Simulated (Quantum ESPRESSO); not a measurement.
# Magnetic state of FePt3 (Isoferroplatinum) from several starts

Wanted: the moments of FePt3 (Isoferroplatinum) and the energy of each order that was tried.

Method: PBEsol; plane waves with GBRV 1.5 PBEsol potentials, no spin-orbit coupling, in Quantum ESPRESSO 7.5.

### 1. The starting structure

Symmetry: Pm-3m, No. 221, cubic system. The conventional cell has a = 3.864 Å, b = 3.864 Å, c = 3.864 Å, α = 90.00°, β = 90.00°, γ = 90.00°. Fe has 12 Pt at 2.73 Å nearest. Nearest to Pt lie 4 Fe at 2.73 Å and 8 Pt at 2.73 Å. Farther neighbours are not listed.

The cell comes from the Crystallography Open Database.

### 2. Run 1, typed as ferro +

The signs are those of the starting moments on the seeded atoms, the atoms that are given a moment.

Contents of pw.in:

```
&CONTROL
  calculation = 'scf'
  prefix = 'pwscf'
  outdir = './tmp'
  pseudo_dir = './pseudo'
  disk_io = 'nowf'
/
&SYSTEM
  ibrav = 0
  nat = 4
  ntyp = 2
  ecutwfc = 40
  ecutrho = 280
  nbnd = 43
  occupations = 'smearing'
  smearing = 'fd'
  degauss = 0.00734986
  nspin = 2
  starting_magnetization(1) = 0.175
  starting_magnetization(2) = 0
/
&ELECTRONS
  conv_thr = 8d-09
  electron_maxstep = 150
  mixing_beta = 0.3
/
ATOMIC_SPECIES
Fe     55.8450 fe_pbesol_v1.5.uspp.F.UPF
Pt    195.0840 pt_pbesol_v1.4.uspp.F.UPF
CELL_PARAMETERS angstrom
   3.8640000000    0.0000000000    0.0000000000
   0.0000000000    3.8640000000    0.0000000000
   0.0000000000    0.0000000000    3.8640000000
ATOMIC_POSITIONS crystal
Fe      0.0000000000    0.0000000000    0.0000000000
Pt      0.0000000000    0.5000000000    0.5000000000
Pt      0.5000000000    0.0000000000    0.5000000000
Pt      0.5000000000    0.5000000000    0.0000000000
K_POINTS automatic
8 8 8 0 0 0
```

Command:

```sh
OMP_NUM_THREADS=1 mpirun -n 4 pw.x -nk 4 -in pw.in > pw.out
```

Log:

```text
Program PWSCF v.7.5 starts

     Message from routine setup:
     using ibrav=0 with symmetry is DISCOURAGED, use correct ibrav instead

     K-points division:     npool     =       4
     Subspace diagonalization in iterative solution of the eigenvalue problem:

     G-vector sticks info
     --------------------
     sticks:   dense  smooth     PW     G-vecs:    dense   smooth      PW
     Sum        1201     673    213                31031    13301    2325

     Using Slab Decomposition

     bravais-lattice index     =            0
     lattice parameter (alat)  =       7.3019  a.u.
     unit-cell volume          =     389.3211 (a.u.)^3
     number of atoms/cell      =            4
     number of atomic types    =            2
     number of electrons       =        64.00
     number of Kohn-Sham states=           43
     kinetic-energy cutoff     =      40.0000  Ry
     charge density cutoff     =     280.0000  Ry
     scf convergence threshold =      8.0E-09
     mixing beta               =       0.3000
     number of iterations used =            8  plain     mixing
     Exchange-correlation= SLA  PW   PSX  PSC
                           (   1   4  10   8   0   0   0)

     celldm(1)=   7.301902  celldm(2)=   0.000000  celldm(3)=   0.000000
     celldm(4)=   0.000000  celldm(5)=   0.000000  celldm(6)=   0.000000

     crystal axes: (cart. coord. in units of alat)
               a(1) = (   1.000000   0.000000   0.000000 )
               a(2) = (   0.000000   1.000000   0.000000 )
               a(3) = (   0.000000   0.000000   1.000000 )

     reciprocal axes: (cart. coord. in units 2 pi/alat)
               b(1) = (  1.000000  0.000000  0.000000 )
               b(2) = (  0.000000  1.000000  0.000000 )
               b(3) = (  0.000000  0.000000  1.000000 )

     PseudoPot. # 1 for Fe read from file:
     fe_pbesol_v1.5.uspp.F.UPF
     Pseudo is Ultrasoft + core correction, Zval = 16.0
     Generated by new atomic code, or converted to UPF format
     Using radial grid of  861 points,  6 beta functions with:
                l(1) =   0
                l(2) =   0
                l(3) =   1
                l(4) =   1
                l(5) =   2
                l(6) =   2
     Q(r) pseudized with  8 coefficients,  rinner =    1.000   1.000   1.000
                                                       1.000   1.000

     PseudoPot. # 2 for Pt read from file:
     pt_pbesol_v1.4.uspp.F.UPF
     Pseudo is Ultrasoft + core correction, Zval = 16.0
     Generated by new atomic code, or converted to UPF format
     Using radial grid of  985 points,  6 beta functions with:
                l(1) =   0
                l(2) =   0
                l(3) =   1
                l(4) =   1
                l(5) =   2
                l(6) =   2
     Q(r) pseudized with  8 coefficients,  rinner =    1.300   1.300   1.300
                                                       1.300   1.300

     atomic species   valence    mass     pseudopotential
     Fe               16.00    55.84500     Fe( 1.00)
     Pt               16.00   195.08400     Pt( 1.00)

     Starting magnetic structure
     atomic species   magnetization
     Fe              0.175
     Pt              0.000

     48 Sym. Ops., with inversion, found

   Cartesian axes

     site n.     atom                  positions (alat units)
         1        Fe     tau(   1) = (   0.0000000   0.0000000   0.0000000  )
         2        Pt     tau(   2) = (   0.0000000   0.5000000   0.5000000  )
         3        Pt     tau(   3) = (   0.5000000   0.0000000   0.5000000  )
         4        Pt     tau(   4) = (   0.5000000   0.5000000   0.0000000  )

     number of k points=    35  Fermi-Dirac smearing, width (Ry)=  0.0073
                       cart. coord. in units 2pi/alat
        k(    1) = (   0.0000000   0.0000000   0.0000000), wk =   0.0019531
        k(    2) = (   0.0000000   0.0000000   0.1250000), wk =   0.0117188
        k(    3) = (   0.0000000   0.0000000   0.2500000), wk =   0.0117188
        k(    4) = (   0.0000000   0.0000000   0.3750000), wk =   0.0117188
        k(    5) = (   0.0000000   0.0000000  -0.5000000), wk =   0.0058594
        [... 30 further k-points ...]

     Dense  grid:    31031 G-vectors     FFT dimensions: (  40,  40,  40)

     Smooth grid:    13301 G-vectors     FFT dimensions: (  30,  30,  30)

     Check: negative core charge=   -0.000015
     Generating pointlists ...
     new r_m :   0.2917 (alat units)  2.1298 (a.u.) for type    1
     new r_m :   0.2917 (alat units)  2.1298 (a.u.) for type    2

     Initial potential from superposition of free atoms

     starting charge      61.5000, renormalised to      64.0000

     negative rho (up, down):  2.752E-01 2.753E-01
     Starting wfcs are   49 randomized atomic wfcs

     Self-consistent Calculation

     iteration #  1     ecut=    40.00 Ry     beta= 0.30
     Davidson diagonalization with overlap
     ethr =  1.00E-02,  avg # of iterations =  3.3

     negative rho (up, down):  2.585E-01 2.580E-01

     total energy              =    -877.57945786 Ry
     estimated scf accuracy    <      14.45635191 Ry

     total magnetization       =     0.87 Bohr mag/cell
     absolute magnetization    =     0.92 Bohr mag/cell

     iteration #  2     ecut=    40.00 Ry     beta= 0.30
     Davidson diagonalization with overlap
     ethr =  1.00E-02,  avg # of iterations =  2.3

     negative rho (up, down):  2.586E-01 2.582E-01

     total energy              =    -880.45849680 Ry
     estimated scf accuracy    <      31.76748589 Ry

     total magnetization       =     0.11 Bohr mag/cell
     absolute magnetization    =     0.13 Bohr mag/cell

     iteration #  3     ecut=    40.00 Ry     beta= 0.30
     Davidson diagonalization with overlap
     ethr =  1.00E-02,  avg # of iterations =  2.7

     negative rho (up, down):  2.549E-01 2.523E-01

     total energy              =    -881.57758846 Ry
     estimated scf accuracy    <       1.16868600 Ry

     total magnetization       =     3.57 Bohr mag/cell
     absolute magnetization    =     3.60 Bohr mag/cell

     [... further iterations left out ...]

     iteration # 14     ecut=    40.00 Ry     beta= 0.30
     Davidson diagonalization with overlap
     ethr =  4.04E-08,  avg # of iterations =  1.0

     negative rho (up, down):  2.537E-01 2.450E-01

     total energy              =    -881.91542555 Ry
     estimated scf accuracy    <       0.00000518 Ry

     total magnetization       =     4.19 Bohr mag/cell
     absolute magnetization    =     4.37 Bohr mag/cell

     iteration # 15     ecut=    40.00 Ry     beta= 0.30
     Davidson diagonalization with overlap
     ethr =  8.09E-09,  avg # of iterations =  1.0

     negative rho (up, down):  2.538E-01 2.450E-01

     total energy              =    -881.91542582 Ry
     estimated scf accuracy    <       0.00000033 Ry

     total magnetization       =     4.19 Bohr mag/cell
     absolute magnetization    =     4.37 Bohr mag/cell

     iteration # 16     ecut=    40.00 Ry     beta= 0.30
     Davidson diagonalization with overlap
     ethr =  5.23E-10,  avg # of iterations =  1.9

     negative rho (up, down):  2.538E-01 2.450E-01

     total energy              =    -881.91542588 Ry
     estimated scf accuracy    <       0.00000004 Ry

     total magnetization       =     4.19 Bohr mag/cell
     absolute magnetization    =     4.37 Bohr mag/cell

     iteration # 17     ecut=    40.00 Ry     beta= 0.30
     Davidson diagonalization with overlap
     ethr =  6.29E-11,  avg # of iterations =  2.1

     negative rho (up, down):  2.538E-01 2.450E-01

     Magnetic moment per site  (integrated on atomic sphere of radius R)
     atom   1 (R=0.292)  charge= 14.7501  magn=  3.2546
     atom   2 (R=0.292)  charge= 13.9678  magn=  0.3279
     atom   3 (R=0.292)  charge= 13.9678  magn=  0.3279
     atom   4 (R=0.292)  charge= 13.9678  magn=  0.3279

     End of self-consistent calculation

     [... lines left out ...]
     the Fermi energy is    21.4301 ev

!    total energy              =    -881.91542589 Ry
     estimated scf accuracy    <          2.7E-09 Ry
     smearing contrib. (-TS)   =      -0.01058322 Ry
     internal energy E=F+TS    =    -881.90484267 Ry

     The total energy is F=E-TS. E is the sum of the following terms:
     one-electron contribution =    -184.35456195 Ry
     hartree contribution      =     144.44193655 Ry
     xc contribution           =    -199.02290222 Ry
     ewald contribution        =    -642.96931505 Ry

     total magnetization       =     4.19 Bohr mag/cell
     absolute magnetization    =     4.37 Bohr mag/cell

     convergence has been achieved in  17 iterations

=------------------------------------------------------------------------------=
   JOB DONE.
=------------------------------------------------------------------------------=
```

It took 24 s on 4 MPI ranks of Intel Xeon Platinum 8488C (Sapphire Rapids), shared host; peak memory 0.46 GiB; 93 s of CPU time.

Spin moment in the atom's sphere by atom:

```tsv
atom	spin moment in the atom's sphere (μB)
Fe1	3.25
Pt2	0.33
Pt3	0.33
Pt4	0.33
```

This step gave:

| Property | Result |
| --- | --- |
| smearing term TS | 0.1440 eV |
| magnetization | 4.194 μB |
| absolute magnetization | 4.368 μB |
| final state | ferromagnetic |

### 3. Run 2, typed as antiferro q=(0,1/2,1/2) +−

This order needs a doubled cell of 8 atoms. The wavevector q is in fractions of the reciprocal vectors of the crystal's primitive cell, as the cells of these inputs are built from it; moments change sign between cells as cos(2π q·R).

Contents of pw.in:

```
&CONTROL
  calculation = 'scf'
  prefix = 'pwscf'
  outdir = './tmp'
  pseudo_dir = './pseudo'
  disk_io = 'nowf'
/
&SYSTEM
  ibrav = 0
  nat = 8
  ntyp = 3
  ecutwfc = 40
  ecutrho = 280
  nbnd = 79
  occupations = 'smearing'
  smearing = 'fd'
  degauss = 0.00734986
  nspin = 2
  starting_magnetization(1) = 0.175
  starting_magnetization(2) = -0.175
  starting_magnetization(3) = 0
/
&ELECTRONS
  conv_thr = 1.6d-08
  electron_maxstep = 150
  mixing_beta = 0.3
/
ATOMIC_SPECIES
Fe1    55.8450 fe_pbesol_v1.5.uspp.F.UPF
Fe2    55.8450 fe_pbesol_v1.5.uspp.F.UPF
Pt    195.0840 pt_pbesol_v1.4.uspp.F.UPF
CELL_PARAMETERS angstrom
   3.8640000000    0.0000000000    0.0000000000
   0.0000000000    7.7280000000    0.0000000000
   0.0000000000    3.8640000000    3.8640000000
ATOMIC_POSITIONS crystal
Fe1     0.0000000000    0.0000000000    0.0000000000
Fe2     0.0000000000    0.5000000000    0.0000000000
Pt      0.0000000000    0.0000000000    0.5000000000
Pt      0.0000000000    0.5000000000    0.5000000000
Pt      0.5000000000    0.7500000000    0.5000000000
Pt      0.5000000000    0.2500000000    0.5000000000
Pt      0.5000000000    0.2500000000    0.0000000000
Pt      0.5000000000    0.7500000000    0.0000000000
K_POINTS automatic
8 4 8 0 0 0
```

Log:

```text
[banner, memory and clock lines left out]
Program PWSCF v.7.5 starts

     Message from routine setup:
     using ibrav=0 with symmetry is DISCOURAGED, use correct ibrav instead

     bravais-lattice index     =            0
     lattice parameter (alat)  =       7.3019  a.u.
     unit-cell volume          =     778.6422 (a.u.)^3
     number of atoms/cell      =            8
     number of atomic types    =            3
     number of electrons       =       128.00
     number of Kohn-Sham states=           79
     kinetic-energy cutoff     =      40.0000  Ry
     charge density cutoff     =     280.0000  Ry
     scf convergence threshold =      1.6E-08
     mixing beta               =       0.3000
     number of iterations used =            8  plain     mixing
     Exchange-correlation= SLA  PW   PSX  PSC
                           (   1   4  10   8   0   0   0)

     celldm(1)=   7.301902  celldm(2)=   0.000000  celldm(3)=   0.000000
     celldm(4)=   0.000000  celldm(5)=   0.000000  celldm(6)=   0.000000

     crystal axes: (cart. coord. in units of alat)
               a(1) = (   1.000000   0.000000   0.000000 )
               a(2) = (   0.000000   2.000000   0.000000 )
               a(3) = (   0.000000   1.000000   1.000000 )

     reciprocal axes: (cart. coord. in units 2 pi/alat)
               b(1) = (  1.000000  0.000000  0.000000 )
               b(2) = (  0.000000  0.500000 -0.500000 )
               b(3) = (  0.000000  0.000000  1.000000 )

     PseudoPot. # 1 for Fe read from file:
     fe_pbesol_v1.5.uspp.F.UPF
     Pseudo is Ultrasoft + core correction, Zval = 16.0

     PseudoPot. # 2 for Fe read from file:
     fe_pbesol_v1.5.uspp.F.UPF
     Pseudo is Ultrasoft + core correction, Zval = 16.0

     PseudoPot. # 3 for Pt read from file:
     pt_pbesol_v1.4.uspp.F.UPF
     Pseudo is Ultrasoft + core correction, Zval = 16.0

     atomic species   valence    mass     pseudopotential
     Fe1              16.00    55.84500     Fe( 1.00)
     Fe2              16.00    55.84500     Fe( 1.00)
     Pt               16.00   195.08400     Pt( 1.00)

     Starting magnetic structure
     atomic species   magnetization
     Fe1             0.175
     Fe2            -0.175
     Pt              0.000

     16 Sym. Ops., with inversion, found

   Cartesian axes

     site n.     atom                  positions (alat units)
         1        Fe1    tau(   1) = (   0.0000000   0.0000000   0.0000000  )
         2        Fe2    tau(   2) = (   0.0000000   1.0000000   0.0000000  )
         3        Pt     tau(   3) = (   0.0000000   0.5000000   0.5000000  )
         4        Pt     tau(   4) = (   0.0000000   1.5000000   0.5000000  )
         5        Pt     tau(   5) = (   0.5000000   2.0000000   0.5000000  )
         6        Pt     tau(   6) = (   0.5000000   1.0000000   0.5000000  )
         7        Pt     tau(   7) = (   0.5000000   0.5000000   0.0000000  )
         8        Pt     tau(   8) = (   0.5000000   1.5000000   0.0000000  )

     number of k points=    45  Fermi-Dirac smearing, width (Ry)=  0.0073
                       cart. coord. in units 2pi/alat
        k(    1) = (   0.0000000   0.0000000   0.0000000), wk =   0.0039062
        k(    2) = (   0.0000000   0.0000000   0.1250000), wk =   0.0156250
        k(    3) = (   0.0000000   0.0000000   0.2500000), wk =   0.0156250
        k(    4) = (   0.0000000   0.0000000   0.3750000), wk =   0.0156250
        k(    5) = (   0.0000000   0.0000000  -0.5000000), wk =   0.0039062
        [... 40 further k-points ...]

     Dense  grid:    61719 G-vectors     FFT dimensions: (  40,  80,  60)

     Smooth grid:    26573 G-vectors     FFT dimensions: (  30,  60,  45)

     Check: negative core charge=   -0.000014
     Generating pointlists ...
     new r_m :   0.2917 (alat units)  2.1298 (a.u.) for type    1
     new r_m :   0.2917 (alat units)  2.1298 (a.u.) for type    2
     new r_m :   0.2917 (alat units)  2.1298 (a.u.) for type    3

     Initial potential from superposition of free atoms

     starting charge     122.9999, renormalised to     128.0000

     negative rho (up, down):  5.660E-01 5.660E-01
     Starting wfcs are   98 randomized atomic wfcs

     Self-consistent Calculation

     iteration #  1     ecut=    40.00 Ry     beta= 0.30
     Davidson diagonalization with overlap
     ethr =  1.00E-02,  avg # of iterations =  2.0

     negative rho (up, down):  5.317E-01 5.317E-01

     total energy              =   -1755.06362361 Ry
     estimated scf accuracy    <      29.09234359 Ry

     total magnetization       =     0.00 Bohr mag/cell
     absolute magnetization    =     1.10 Bohr mag/cell

     iteration #  2     ecut=    40.00 Ry     beta= 0.30
     Davidson diagonalization with overlap
     ethr =  1.00E-02,  avg # of iterations =  3.6

     negative rho (up, down):  5.321E-01 5.321E-01

     total energy              =   -1761.02078442 Ry
     estimated scf accuracy    <      63.58386329 Ry

     total magnetization       =    -0.00 Bohr mag/cell
     absolute magnetization    =     0.23 Bohr mag/cell

     [... further iterations left out ...]

     iteration # 19     ecut=    40.00 Ry     beta= 0.30
     Davidson diagonalization with overlap
     ethr =  1.00E-09,  avg # of iterations =  1.0

     negative rho (up, down):  5.145E-01 5.145E-01

     total energy              =   -1763.84358298 Ry
     estimated scf accuracy    <       0.00000004 Ry

     total magnetization       =    -0.00 Bohr mag/cell
     absolute magnetization    =     7.11 Bohr mag/cell

     iteration # 20     ecut=    40.00 Ry     beta= 0.30
     Davidson diagonalization with overlap
     ethr =  2.92E-11,  avg # of iterations =  2.0

     negative rho (up, down):  5.145E-01 5.145E-01

     Magnetic moment per site  (integrated on atomic sphere of radius R)
     atom   1 (R=0.292)  charge= 14.7497  magn=  3.2813
     atom   2 (R=0.292)  charge= 14.7498  magn= -3.2813
     atom   3 (R=0.292)  charge= 13.9681  magn= -0.0000
     atom   4 (R=0.292)  charge= 13.9681  magn= -0.0000
     atom   5 (R=0.292)  charge= 13.9626  magn= -0.0000
     atom   6 (R=0.292)  charge= 13.9626  magn= -0.0000
     atom   7 (R=0.292)  charge= 13.9626  magn= -0.0000
     atom   8 (R=0.292)  charge= 13.9626  magn= -0.0000

     End of self-consistent calculation

     [... lines left out ...]
     the Fermi energy is    21.3746 ev

!    total energy              =   -1763.84358299 Ry
     estimated scf accuracy    <          9.3E-09 Ry
     smearing contrib. (-TS)   =      -0.01597013 Ry
     internal energy E=F+TS    =   -1763.82761286 Ry

     The total energy is F=E-TS. E is the sum of the following terms:
     one-electron contribution =    -368.56917065 Ry
     hartree contribution      =     288.69035749 Ry
     xc contribution           =    -398.01016959 Ry
     ewald contribution        =   -1285.93863010 Ry

     total magnetization       =    -0.00 Bohr mag/cell
     absolute magnetization    =     7.11 Bohr mag/cell

     convergence has been achieved in  20 iterations
```

Wall time 3 min (4 MPI ranks); peak memory 0.99 GiB; 12 min of CPU time.

Spin moment in the atom's sphere by atom:

```tsv
atom	spin moment in the atom's sphere (μB)
Fe1	3.28
Fe2	-3.28
Pt3	0.00
Pt4	0.00
Pt5	0.00
Pt6	0.00
Pt7	0.00
Pt8	0.00
```

Read from the output:

```yaml
smearing_term_ts: 0.2173 eV
magnetization: 0 μB
absolute_magnetization: 7.106 μB
final_state: antiferromagnetic
```

(Part 1 of 2 ends here.)

[Logs and program files are shortened in this print: banners, set-up blocks, solver, clock and traceback lines can be left out without a mark of their own.]

[Logs are printed without paths, hosts, clocks, repeated set-up lines and the standing remarks that a program may print on its own settings, such as how far it seeks lower states.]

[Hosts, paths, dates, database ids (printed as entryN), source tags and the programs' standing remarks are cut or masked in the printed files.]

[Where a cell is said to come from a database of computed structures, the database is the Materials Project.]
